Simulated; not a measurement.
# CuSiO3: parallel and opposed starts

Wanted: the moments of CuSiO3 and the energy of each order that was tried.

Method: PBE with U = 6 eV on Cu d; plane-wave spin-polarised DFT, collinear, default PAW files, self-consistent single point.

### 1. Set-up

It takes space group Pmma (No. 51, orthorhombic). Conventional cell: a = 8.958 Å, b = 2.860 Å, c = 4.918 Å, α = 90.00°, β = 90.00°, γ = 90.00°. Si has 4 O at 1.64 to 1.67 Å nearest. Cu has 4 O at 1.93 Å nearest. Nearest to O lie 1 Si at 1.64 Å and 2 Cu at 1.93 Å. O has 2 Si at 1.67 Å nearest. Farther neighbours and most contacts between anions are not listed.

### 2. Start 1: ferro ++

The first start has every moment pointing the same way.

Input file input.yaml:

```yaml
crystal:
  lattice:
    - [8.958139, 0.0, 0.0]
    - [0.0, 2.860253, 0.0]
    - [0.0, 0.0, 4.918236]
  atoms:
    - { symbol: Si, position: [0.75, 0.5, 0.877859] }
    - { symbol: Si, position: [0.25, 0.5, 0.122141] }
    - { symbol: Cu, position: [0.5, 0.0, 0.5], spin: 1.0 }
    - { symbol: Cu, position: [0.0, 0.0, 0.5], spin: 1.0 }
    - { symbol: O, position: [0.597254, 0.5, 0.695657] }
    - { symbol: O, position: [0.402746, 0.5, 0.304343] }
    - { symbol: O, position: [0.902746, 0.5, 0.695657] }
    - { symbol: O, position: [0.097254, 0.5, 0.304343] }
    - { symbol: O, position: [0.25, 0.0, 0.945232] }
    - { symbol: O, position: [0.75, 0.0, 0.054768] }
magnetization:
  spin_polarized: true
kpoints:
  mp_grid: { grid: [4, 10, 6] }
hamiltonian:
  xc: pbe
  hubbard: { sites: [{ species: Cu, l: d, u_eff: 6.0 }] }
scf:
  occupations: { method: fermi_dirac, width: 0.02 }
checkpoint:
  write: ground.run
  compress: false
  write_wavefunctions: false
  write_every: 100000
```

Started as:

```sh
dft run input.yaml --threads 4 --pin off --max-ram 15360MiB --backend cpu --events-out ev --progress --plain --runs-dir out
```

Numbers of over 12 decimals in the logs are rounded to 6 here.

Log:

```text
Si: projections on atomic orbitals take those of the free atom [Ne] 3s2 3p2, of charge +0.00 (hamiltonian.pseudopotentials.projection_atoms); the dataset's partial waves leave at most 6.1e-8 of an orbital's norm unspanned inside its sphere
Cu: projections on atomic orbitals take those of the free atom [Ne] 3s2 3p6 3d10 4s1, of charge +0.00 (hamiltonian.pseudopotentials.projection_atoms); the dataset's partial waves leave at most 2.0e-6 of an orbital's norm unspanned inside its sphere
O: projections on atomic orbitals take those of the free atom [He] 2s2 2p4, of charge +0.00 (hamiltonian.pseudopotentials.projection_atoms); the dataset's partial waves leave at most 1.9e-8 of an orbital's norm unspanned inside its sphere
Engine: dft, aarch64-unknown-linux-gnu
Pseudopotentials: kind: paw
Pseudopotential: Si, paw, valence charge 4, recommended cutoff 420 eV (normal), Si.paw
Pseudopotential: Cu, paw, valence charge 19, recommended cutoff 420 eV (normal), Cu.paw
Pseudopotential: O, paw, valence charge 6, recommended cutoff 420 eV (normal), O.paw
Functional definition: PBE
  parameter kappa = 0.804
  parameter beta = 0.066725
  exchange = pbe_x(kappa = kappa, mu = beta*pi^2/3)
  correlation = pbe_c(beta = beta)
Crystal: 10 atoms, lattice volume = 126.018 Å³
Basis set: ecut = 420 eV, 2493 PW (Γ)
Bands: 52, of which v1, the nominal top of the filled ones, is band 41 counted from 1 (40 counted from 0)
Symmetry: 8 space group operations
Space group: Pmma (ITA 51), of the structure as read, at distance tolerance 5.0e-5 Å
Magnetic group: BNS 51.289 (UNI 387), of the structure as read, at distance tolerance 5.0e-5 Å
k-points: 72 of 240
Non-local potential: Si, projectors of the file, l = 0: 2, l = 1: 2, l = 2: 2
Non-local potential: Cu, projectors of the file, l = 0: 3, l = 1: 2, l = 2: 3, l = 3: 1
Non-local potential: O, projectors of the file, l = 0: 2, l = 1: 2, l = 2: 1
PAW form: soft (Blöchl's): semilocal exchange-correlation on the pseudo side does not see the compensation charge
PAW one-centre angular grid: Si, 110 points (default); XC on 64 Gauss nodes
PAW one-centre angular grid: Cu, 590 points (default); XC on 64 Gauss nodes
PAW one-centre angular grid: O, 110 points (default); XC on 64 Gauss nodes
Initial density: superposition of atomic densities (chi_scale 0.1, normalization cell, long waves kept (reshape's long-wave potential 0.19 eV rms))
Starting moments: Σ|m| = 2 μB on 2 of 10 sites
Initial wavefunctions: pseudopotential atomic-orbital guess
Functional: x = pbe(κ = 0.804, μ = 0.219515), c = pbe(β = 0.066725)
SCF iter   1: F=—  HF=-17930.750330 eV  |F-HF|=—  |Δ(HF+E_count)|=         —  Δρ=1.15e-1 (↑3.37e-2 ↓1.15e-1)  dr2=1.96e1  dr2_m=3.65e0  M=0.409 μB ∫|m|=0.450 μB  β_m=0.30  ethr=3.10e-3  ⟨swp⟩=6.4  Hψ=30616  notcnv=0  defer=14
preconditioner: auto → Kerker (q_TF=auto, 2.540 Å⁻¹)  [metal: Δε(μ)=0.018 eV  Ē_g=15.263 eV  σ=0.020 eV  W_gap=0.22  n_scr=26 (ndim 8)  ℏωp=26.9 eV  f_vac=0.064  D(μ)=4.65/eV (n_scr^D=32)]
spin=Collinear: Kerker preconditioning applied to the charge; magnetization (m = ρ↑ − ρ↓) channel mixes plain (no charge-response kernel on spin).
SCF iter   2: F=—  HF=-17927.674095 eV  |F-HF|=—  |Δ(HF+E_count)|=    3.08e0  Δρ=4.93e-2 (↑3.47e-2 ↓4.93e-2)  dr2=5.24e0  dr2_m=1.18e0  M=0.717 μB ∫|m|=0.766 μB  β_m=0.30  ethr=3.10e-3  ⟨swp⟩=2.9  Hψ=16337  notcnv=0  defer=534
SCF iter   3: F=—  HF=-17926.947895 eV  |F-HF|=—  |Δ(HF+E_count)|=   7.26e-1  Δρ=2.43e-2 (↑2.27e-2 ↓2.43e-2)  dr2=1.86e0  dr2_m=3.15e-1  M=1.100 μB ∫|m|=1.149 μB  β_m=0.30  ethr=3.10e-3  ⟨swp⟩=3.2  Hψ=13963  notcnv=0  defer=553
SCF iter   4: F=—  HF=-17926.971813 eV  |F-HF|=—  |Δ(HF+E_count)|=   2.39e-2  Δρ=2.14e-2 (↑1.35e-2 ↓2.14e-2)  dr2=5.31e-1  dr2_m=1.75e-1  M=1.763 μB ∫|m|=1.820 μB  β_m=1.00  ethr=2.27e-3  ⟨swp⟩=3.0  Hψ=12435  notcnv=0  defer=551
SCF iter   5: F=—  HF=-17927.396276 eV  |F-HF|=—  |Δ(HF+E_count)|=   4.24e-1  Δρ=1.26e-2 (↑6.78e-3 ↓1.26e-2)  dr2=1.58e-1  dr2_m=7.35e-2  M=2.000 μB ∫|m|=2.108 μB  β_m=1.00  ethr=6.48e-4  ⟨swp⟩=2.9  Hψ=14836  notcnv=0  defer=546
SCF iter   6: F=—  HF=-17927.626322 eV  |F-HF|=—  |Δ(HF+E_count)|=   2.30e-1  Δρ=8.47e-3 (↑3.41e-3 ↓8.47e-3)  dr2=1.58e-1  dr2_m=1.06e-2  M=2.000 μB ∫|m|=2.129 μB  β_m=1.00  ethr=1.93e-4  ⟨swp⟩=2.5  Hψ=10706  notcnv=0  defer=546
SCF iter   7: F=—  HF=-17927.792507 eV  |F-HF|=—  |Δ(HF+E_count)|=   1.66e-1  Δρ=3.65e-3 (↑3.18e-3 ↓3.65e-3)  dr2=2.38e-2  dr2_m=1.76e-4  M=2.000 μB ∫|m|=2.128 μB  β_m=0.30  ethr=1.93e-4  ⟨swp⟩=2.8  Hψ=12574  notcnv=0  defer=568
Mixer restart at iter 7: flushing history
spin-set hold released at iteration 7 (site moments contracting): the magnetisation degrees of freedom join the quasi-Newton model from the next iteration; the mixer history was flushed
SCF iter   8: F=—  HF=-17927.922192 eV  |F-HF|=—  |Δ(HF+E_count)|=   1.30e-1  Δρ=2.85e-3 (↑2.12e-3 ↓2.85e-3)  dr2=1.72e-2  dr2_m=4.10e-3  M=2.000 μB ∫|m|=2.132 μB  β_m=0.65  ethr=2.90e-5  ⟨swp⟩=2.2  Hψ=11369  notcnv=0  defer=590
SCF iter   9: F=—  HF=-17928.086358 eV  |F-HF|=—  |Δ(HF+E_count)|=   1.64e-1  Δρ=4.32e-3 (↑2.62e-3 ↓4.32e-3)  dr2=2.19e-2  dr2_m=1.12e-2  M=2.000 μB ∫|m|=2.135 μB  β_m=0.82  ethr=2.10e-5  ⟨swp⟩=2.2  Hψ=13976  notcnv=0  defer=590
SCF iter  10: F=—  HF=-17928.156127 eV  |F-HF|=—  |Δ(HF+E_count)|=   6.98e-2  Δρ=6.83e-3 (↑2.66e-3 ↓6.83e-3)  dr2=8.56e-2  dr2_m=5.76e-3  M=2.000 μB ∫|m|=2.135 μB  β_m=0.75  ethr=2.10e-5  ⟨swp⟩=2.6  Hψ=15335  notcnv=0  defer=668
SCF iter  11: F=—  HF=-17928.136648 eV  |F-HF|=—  |Δ(HF+E_count)|=   1.95e-2  Δρ=1.44e-3 (↑5.41e-4 ↓1.44e-3)  dr2=6.62e-3  dr2_m=2.79e-4  M=2.000 μB ∫|m|=2.129 μB  β_m=0.78  ethr=2.10e-5  ⟨swp⟩=2.9  Hψ=14377  notcnv=0  defer=665
SCF iter  12: F=—  HF=-17928.135291 eV  |F-HF|=—  |Δ(HF+E_count)|=   1.36e-3  Δρ=4.01e-4 (↑2.67e-4 ↓4.01e-4)  dr2=5.95e-4  dr2_m=2.83e-5  M=2.000 μB ∫|m|=2.127 μB  β_m=0.89  ethr=8.07e-6  ⟨swp⟩=2.0  Hψ=12381  notcnv=0  defer=660
SCF iter  13: F=—  HF=-17928.135325 eV  |F-HF|=—  |Δ(HF+E_count)|=   3.35e-5  Δρ=2.07e-4 (↑1.32e-4 ↓2.07e-4)  dr2=1.09e-4  dr2_m=7.22e-6  M=2.000 μB ∫|m|=2.127 μB  β_m=0.95  ethr=7.26e-7  ⟨swp⟩=2.0  Hψ=10984  notcnv=0  defer=660
SCF iter  14: F=—  HF=-17928.135331 eV  |F-HF|=—  |Δ(HF+E_count)|=   5.92e-6  Δρ=8.31e-5 (↑3.91e-5 ↓8.31e-5)  dr2=2.04e-5  dr2_m=1.17e-6  M=2.000 μB ∫|m|=2.127 μB  β_m=0.97  ethr=1.33e-7  ⟨swp⟩=2.0  Hψ=10734  notcnv=0  defer=660
SCF iter  15: F=—  HF=-17928.135336 eV  |F-HF|=—  |Δ(HF+E_count)|=   5.66e-6  Δρ=4.52e-5 (↑3.38e-5 ↓4.52e-5)  dr2=5.91e-6  dr2_m=1.72e-7  M=2.000 μB ∫|m|=2.127 μB  β_m=0.89  ethr=2.48e-8  ⟨swp⟩=2.0  Hψ=10872  notcnv=0  defer=660
SCF iter  16: F=—  HF=-17928.135336 eV  |F-HF|=—  |Δ(HF+E_count)|=   2.74e-7  Δρ=9.85e-6 (↑6.76e-6 ↓9.85e-6)  dr2=3.40e-7  dr2_m=2.42e-8  M=2.000 μB ∫|m|=2.127 μB  β_m=0.95  ethr=7.21e-9  ⟨swp⟩=2.1  Hψ=11301  notcnv=0  defer=660
SCF iter  17: F=—  HF=-17928.135336 eV  |F-HF|=—  |Δ(HF+E_count)|=   2.27e-7  Δρ=5.31e-6 (↑3.08e-6 ↓5.31e-6)  dr2=1.47e-7  dr2_m=3.30e-9  M=2.000 μB ∫|m|=2.127 μB  β_m=0.97  ethr=4.15e-10  ⟨swp⟩=2.0  Hψ=10197  notcnv=0  defer=660
SCF iter  18: F=-17928.135336 eV  HF=-17928.135336 eV  |F-HF|=9.86e-9  |Δ(HF+E_count)|=   5.63e-8  Δρ=4.54e-6 (↑1.24e-6 ↓4.54e-6)  dr2=4.03e-8  dr2_m=4.19e-9  M=2.000 μB ∫|m|=2.127 μB  ethr=1.22e-10  ⟨swp⟩=2.3  Hψ=14089  notcnv=0
SCF 1 converged in 18 iterations: F = -17928.135336 eV  dr2 = 4.03e-8
  greatest PAW one-centre occupation: 1.000 electrons in one spin orbital (limit 2), on the Cu atom at site 3 (counted from 0), in its partial waves of l = 0
SCF converged after 18 iterations
Magnetization: 2.0000 μB (42.0000 up, 40.0000 down)
Absolute magnetization: 2.0959 μB (∫|ρ↑−ρ↓|, with the PAW one-centre terms)
Spin contamination: 0.0017 ħ² per cell (⟨S²⟩ above its minimum at these occupations)
Per-site moments (μB) at R_I (Å): [(0.00454507, 0.674701), (0.00454507, 0.674701), (0.705082, 0.796699), (0.705082, 0.796699), (0.108464, 0.674701), (0.108464, 0.674701), (0.108464, 0.674701), (0.108464, 0.674701), (0.016132, 0.690528), (0.016132, 0.690528)]
Free energy (F): -17928.135336 eV
Harris-Foulkes:  -17928.135336 eV  (|F-HF|=9.86e-9)
Internal energy: -17928.135336 eV  (E = F + TS)
E sigma→0 (E₀):  -17928.135336 eV
Fermi energy:    6.276378 eV
--- Per-component energies (eV) ---
  E_band       = -1279.452698
  E_kinetic    = 1741.126935
  E_local      = -14901.126549  (includes V_loc(G=0)·N_el)
  E_nonlocal   = 1111.527254
  E_hartree    = 6409.627360
  E_xc         = -731.101504
  E_vxc        = -888.096284  (∫ρ·V_xc dr)
  E_hubbard    = 1.633568  (on-site DFT+U / exact-exchange correction)
  E_vhub       = -52.407946  (the Hubbard potential's part of the band-sum identity)
  E_paw        = -5294.862145  (= ΣΔE_a)
  E_vpaw       = -1109.760882  (= ΣTr[D̂ρ^β])
  E_aug_tail   = 0.015842  (compensation charges beyond the density's cutoff)
  E_ewald      = -6264.976098
  E_smearing   = -0.000000  (= −TS)
  E_closure    = 0.000000  (closes the sum)
  Σ components = -17928.135336   (vs F -17928.135336, Δ=0.00e0)
Occupation matrices written to <dir>
```

Elapsed: 27 s, on 4 threads of Arm Neoverse V1, shared host; peak memory 1 GiB.

Reading the cycles: dr2 is the Hartree energy of the density residual (eV), the measure of convergence; HF is the Harris–Foulkes estimate of the energy, which meets the free energy F at convergence.

Site moment by atom:

| atom | site moment (μB) |
| --- | --- |
| Si1 | 0.005 |
| Si2 | 0.005 |
| Cu3 | 0.705 |
| Cu4 | 0.705 |
| O5 | 0.108 |
| O6 | 0.108 |
| O7 | 0.108 |
| O8 | 0.108 |
| O9 | 0.016 |
| O10 | 0.016 |

The run ends ferromagnetic, with moments up to 0.705 μB.

### 3. Start 2: antiferro q=(0,0,1/2) +−+−

Wavevectors q are in fractions of the reciprocal vectors of the first cell as typed.

Opposed moments come next; the k mesh has the same density, so that energies compare.

The shells start from the occupation matrices of the lowest run so far, in the hope that the orders share one orbital state.

The cell is doubled to 20 atoms to hold this order.

Input file input.yaml:

```yaml
crystal:
  lattice:
    - [8.958139, 0.0, 0.0]
    - [0.0, 2.860253, 0.0]
    - [0.0, 0.0, 9.836472]
  atoms:
    - { symbol: Si, position: [0.75, 0.5, 0.4389295] }
    - { symbol: Si, position: [0.75, 0.5, 0.9389295] }
    - { symbol: Si, position: [0.25, 0.5, 0.0610705] }
    - { symbol: Si, position: [0.25, 0.5, 0.5610705] }
    - { symbol: Cu, position: [0.5, 0.0, 0.25], spin: 1.0 }
    - { symbol: Cu, position: [0.5, 0.0, 0.75], spin: -1.0 }
    - { symbol: Cu, position: [0.0, 0.0, 0.25], spin: 1.0 }
    - { symbol: Cu, position: [0.0, 0.0, 0.75], spin: -1.0 }
    - { symbol: O, position: [0.597254, 0.5, 0.3478285] }
    - { symbol: O, position: [0.597254, 0.5, 0.8478285] }
    - { symbol: O, position: [0.402746, 0.5, 0.1521715] }
    - { symbol: O, position: [0.402746, 0.5, 0.6521715] }
    - { symbol: O, position: [0.902746, 0.5, 0.3478285] }
    - { symbol: O, position: [0.902746, 0.5, 0.8478285] }
    - { symbol: O, position: [0.097254, 0.5, 0.1521715] }
    - { symbol: O, position: [0.097254, 0.5, 0.6521715] }
    - { symbol: O, position: [0.25, 0.0, 0.472616] }
    - { symbol: O, position: [0.25, 0.0, 0.972616] }
    - { symbol: O, position: [0.75, 0.0, 0.027384] }
    - { symbol: O, position: [0.75, 0.0, 0.527384] }
magnetization:
  spin_polarized: true
kpoints:
  mp_grid: { grid: [4, 10, 3] }
hamiltonian:
  xc: pbe
  hubbard:
    occupation_matrices:
      a2_more:
        matrix:
          - [0.9967, -0.0018, 0.0, -0.0015, 0.0]
          - [-0.0018, 0.9906, 0.0, -0.0051, 0.0]
          - [0.0, 0.0, 0.9941, 0.0, 0.0025]
          - [-0.0015, -0.0051, 0.0, 0.994, 0.0]
          - [0.0, 0.0, 0.0025, 0.0, 0.9951]
      a2_less:
        matrix:
          - [0.9971, -0.0021, 0.0, -0.0018, 0.0]
          - [-0.0021, 0.9897, 0.0, -0.0058, 0.0]
          - [0.0, 0.0, 0.6447, 0.0, 0.3329]
          - [-0.0018, -0.0058, 0.0, 0.9936, 0.0]
          - [0.0, 0.0, 0.3329, 0.0, 0.6834]
      a3_more:
        matrix:
          - [0.9967, 0.0018, 0.0, -0.0015, 0.0]
          - [0.0018, 0.9906, 0.0, 0.0051, 0.0]
          - [0.0, 0.0, 0.9941, 0.0, -0.0025]
          - [-0.0015, 0.0051, 0.0, 0.994, 0.0]
          - [0.0, 0.0, -0.0025, 0.0, 0.9951]
      a3_less:
        matrix:
          - [0.9971, 0.0021, 0.0, -0.0018, 0.0]
          - [0.0021, 0.9897, 0.0, 0.0058, 0.0]
          - [0.0, 0.0, 0.6447, 0.0, -0.3329]
          - [-0.0018, 0.0058, 0.0, 0.9936, 0.0]
          - [0.0, 0.0, -0.3329, 0.0, 0.6834]
    sites:
      - { site: 4, l: d, u_eff: 6.0, starting_ns: [{ spin: up, occupation_matrix: a2_more }, { spin: down, occupation_matrix: a2_less }] }
      - { site: 5, l: d, u_eff: 6.0, starting_ns: [{ spin: up, occupation_matrix: a2_less }, { spin: down, occupation_matrix: a2_more }] }
      - { site: 6, l: d, u_eff: 6.0, starting_ns: [{ spin: up, occupation_matrix: a3_more }, { spin: down, occupation_matrix: a3_less }] }
      - { site: 7, l: d, u_eff: 6.0, starting_ns: [{ spin: up, occupation_matrix: a3_less }, { spin: down, occupation_matrix: a3_more }] }
scf:
  occupations: { method: fermi_dirac, width: 0.02 }
  lower_state_search: "off"
checkpoint:
  write: ground.run
  compress: false
  write_wavefunctions: false
  write_every: 100000
```

Log:

```text
[...]
Crystal: 20 atoms, lattice volume = 252.035 Å³
Basis set: ecut = 420 eV, 4933 PW (Γ)
Bands: 104, of which v1, the nominal top of the filled ones, is band 82 counted from 1 (81 counted from 0)
Symmetry: 8 space group operations
[...]
k-points: 36 of 120
[...]
Starting moments: Σ|m| = 4 μB on 4 of 20 sites
Starting magnetic order: antiferromagnet; a translation exchanges its spin sublattices: spin-degenerate at every k-point
[...]
SCF iter   1: F=—  HF=-35860.197639 eV  |F-HF|=—  |Δ(HF+E_count)|=         —  Δρ=5.48e-2 (↑5.48e-2 ↓5.48e-2)  dr2=2.16e1  dr2_m=1.83e0  M=0.000 μB ∫|m|=4.096 μB  β_m=0.30  ethr=3.10e-3  ⟨swp⟩=6.0  Hψ=14900  notcnv=0  defer=129
[...]
spin=Collinear: Resta preconditioning applied to the charge; magnetization (m = ρ↑ − ρ↓) channel mixes plain (no charge-response kernel on spin).
SCF iter   2: F=—  HF=-35856.409325 eV  |F-HF|=—  |Δ(HF+E_count)|=    3.79e0  Δρ=3.01e-2 (↑3.01e-2 ↓3.01e-2)  dr2=6.23e0  dr2_m=5.15e-1  M=0.000 μB ∫|m|=4.151 μB  β_m=0.30  ethr=3.10e-3  ⟨swp⟩=2.9  Hψ=6546  notcnv=0  defer=548
[...]
SCF iter  15: F=-35856.270079 eV  HF=-35856.270079 eV  |F-HF|=2.02e-8  |Δ(HF+E_count)|=   2.73e-8  Δρ=1.78e-6 (↑1.78e-6 ↓1.78e-6)  dr2=9.76e-9  dr2_m=3.03e-9  M=0.000 μB ∫|m|=4.263 μB  ethr=6.10e-11  ⟨swp⟩=1.0  Hψ=9380  notcnv=0
SCF 1 converged in 15 iterations: F = -35856.270079 eV  dr2 = 9.76e-9
[...]
SCF converged after 15 iterations
Magnetization: 0.0000 μB (82.0000 up, 82.0000 down)
Absolute magnetization: 4.2001 μB (∫|ρ↑−ρ↓|, with the PAW one-centre terms)
[...]
Per-site moments (μB) at R_I (Å): [(0.00455408, 0.674701), (-0.00455408, 0.674701), (0.00455408, 0.674701), (-0.00455408, 0.674701), (0.704891, 0.796699), (-0.704891, 0.796699), (0.704891, 0.796699), (-0.704891, 0.796699), (0.108235, 0.674701), (-0.108235, 0.674701), (0.108235, 0.674701), (-0.108235, 0.674701), (0.108235, 0.674701), (-0.108235, 0.674701), (0.108235, 0.674701), (-0.108235, 0.674701), (-0.017316, 0.690528), (0.017316, 0.690528), (-0.017316, 0.690528), (0.017316, 0.690528)]
Free energy (F): -35856.270079 eV
[...]
Internal energy: -35856.270079 eV  (E = F + TS)
E sigma→0 (E₀):  -35856.270079 eV
Fermi energy:    6.276446 eV
[...]
--- Specified on-site occupations, and those of the state reported ---
  electrons in the specified blocks: 37.1160 specified, 37.1165 found
  site 4 (l=d) ↓: largest change of an orbital's occupation 0.0002; electrons 4.3085 specified, 4.3087 found; spectral distance 0.0002
[...]
site 7 (l=d) ↑: largest change of an orbital's occupation 0.0002; electrons 4.3085 specified, 4.3087 found; spectral distance 0.0002
[...]
Occupation matrices written to <dir>
```

Elapsed: 24 s, on 4 threads; peak memory 1.8 GiB; 95 s of CPU time.

Site moment by atom:

| atom | site moment (μB) |
| --- | --- |
| Si1 | 0.005 |
| Si2 | -0.005 |
| Si3 | 0.005 |
| Si4 | -0.005 |
| Cu5 | 0.705 |
| Cu6 | -0.705 |
| Cu7 | 0.705 |
| Cu8 | -0.705 |
| O9 | 0.108 |
| O10 | -0.108 |
| O11 | 0.108 |
| O12 | -0.108 |
| O13 | 0.108 |
| O14 | -0.108 |
| O15 | 0.108 |
| O16 | -0.108 |
| O17 | -0.017 |
| O18 | 0.017 |
| O19 | -0.017 |
| O20 | 0.017 |

The run ends antiferromagnetic, with moments up to 0.705 μB.

### 4. Start 3: antiferro q=(0,1/2,1/2) +−+−

A self-consistent run from these starting moments shows which magnetic state they lead to.

The shells start from the occupation matrices of the lowest run so far, in the hope that the orders share one orbital state.

This order needs a doubled cell of 20 atoms.

This run holds the same structure in another cell (b 2.860 → 5.721 Å, c 9.836 → 5.689 Å, α 90.0 → 59.8°).

input.yaml, the sections that differ from step 3:

```yaml
crystal:
  lattice:
    - [8.958139, 0.0, 0.0]
    - [0.0, 5.720506, 0.0]
    - [0.0, 2.860253, 4.918236]
  atoms:
    - { symbol: Si, position: [0.75, 0.8110705, 0.877859] }
    - { symbol: Si, position: [0.75, 0.3110705, 0.877859] }
    - { symbol: Si, position: [0.25, 0.1889295, 0.122141] }
    - { symbol: Si, position: [0.25, 0.6889295, 0.122141] }
    - { symbol: Cu, position: [0.5, 0.75, 0.5], spin: 1.0 }
    - { symbol: Cu, position: [0.5, 0.25, 0.5], spin: -1.0 }
    - { symbol: Cu, position: [0.0, 0.75, 0.5], spin: 1.0 }
    - { symbol: Cu, position: [0.0, 0.25, 0.5], spin: -1.0 }
    - { symbol: O, position: [0.597254, 0.9021715, 0.695657] }
    - { symbol: O, position: [0.597254, 0.4021715, 0.695657] }
    - { symbol: O, position: [0.402746, 0.0978285, 0.304343] }
    - { symbol: O, position: [0.402746, 0.5978285, 0.304343] }
    - { symbol: O, position: [0.902746, 0.9021715, 0.695657] }
    - { symbol: O, position: [0.902746, 0.4021715, 0.695657] }
    - { symbol: O, position: [0.097254, 0.0978285, 0.304343] }
    - { symbol: O, position: [0.097254, 0.5978285, 0.304343] }
    - { symbol: O, position: [0.25, 0.527384, 0.945232] }
    - { symbol: O, position: [0.25, 0.027384, 0.945232] }
    - { symbol: O, position: [0.75, 0.972616, 0.054768] }
    - { symbol: O, position: [0.75, 0.472616, 0.054768] }
kpoints:
  mp_grid: { grid: [4, 6, 6] }
# magnetization, hamiltonian, scf, checkpoint: as in step 3
```

Log:

```text
[...]
Crystal: 20 atoms, lattice volume = 252.035 Å³
Basis set: ecut = 420 eV, 4965 PW (Γ)
Bands: 104, of which v1, the nominal top of the filled ones, is band 82 counted from 1 (81 counted from 0)
Symmetry: 8 space group operations
[...]
k-points: 39 of 144
[...]
Starting moments: Σ|m| = 4 μB on 4 of 20 sites
[...]
Free energy (F): -35856.292784 eV
[...]
Internal energy: -35856.292784 eV  (E = F + TS)
E sigma→0 (E₀):  -35856.292784 eV
Fermi energy:    6.002667 eV
[...]
--- Specified on-site occupations, and those of the state reported ---
  electrons in the specified blocks: 37.1160 specified, 37.1361 found
[...]
Occupation matrices written to <dir>
[key lines of the parts left out:]
SCF converged after 15 iterations
Magnetization: 0.0000 μB (82.0000 up, 82.0000 down)
```

Run time: 31 s. Hardware: 4 threads; peak memory 2 GiB; 2 min of CPU time.

Site moment by atom:

| atom | site moment (μB) |
| --- | --- |
| Si1 | 0.000 |
| Si2 | 0.000 |
| Si3 | 0.000 |
| Si4 | 0.000 |
| Cu5 | 0.699 |
| Cu6 | -0.699 |
| Cu7 | 0.699 |
| Cu8 | -0.699 |
| O9 | 0.000 |
| O10 | 0.000 |
| O11 | 0.000 |
| O12 | 0.000 |
| O13 | 0.000 |
| O14 | 0.000 |
| O15 | 0.000 |
| O16 | 0.000 |
| O17 | 0.017 |
| O18 | -0.017 |
| O19 | 0.017 |
| O20 | -0.017 |

The run ends antiferromagnetic, with moments up to 0.699 μB, 1.11 meV an atom below the first run in free energy.

[end of part 1 of 3]

[Logs and program files are shortened in this print: banners, set-up blocks, solver, clock and traceback lines can be left out without a mark of their own.]

[Logs are printed without paths, hosts, clocks, repeated set-up lines and the standing remarks that a program may print on its own settings, such as how far it seeks lower states.]

[Hosts, paths, dates, database ids (printed as entryN), source tags and the programs' standing remarks are cut or masked in the printed files.]

[Where a cell is said to come from a database of computed structures, the database is the Materials Project.]
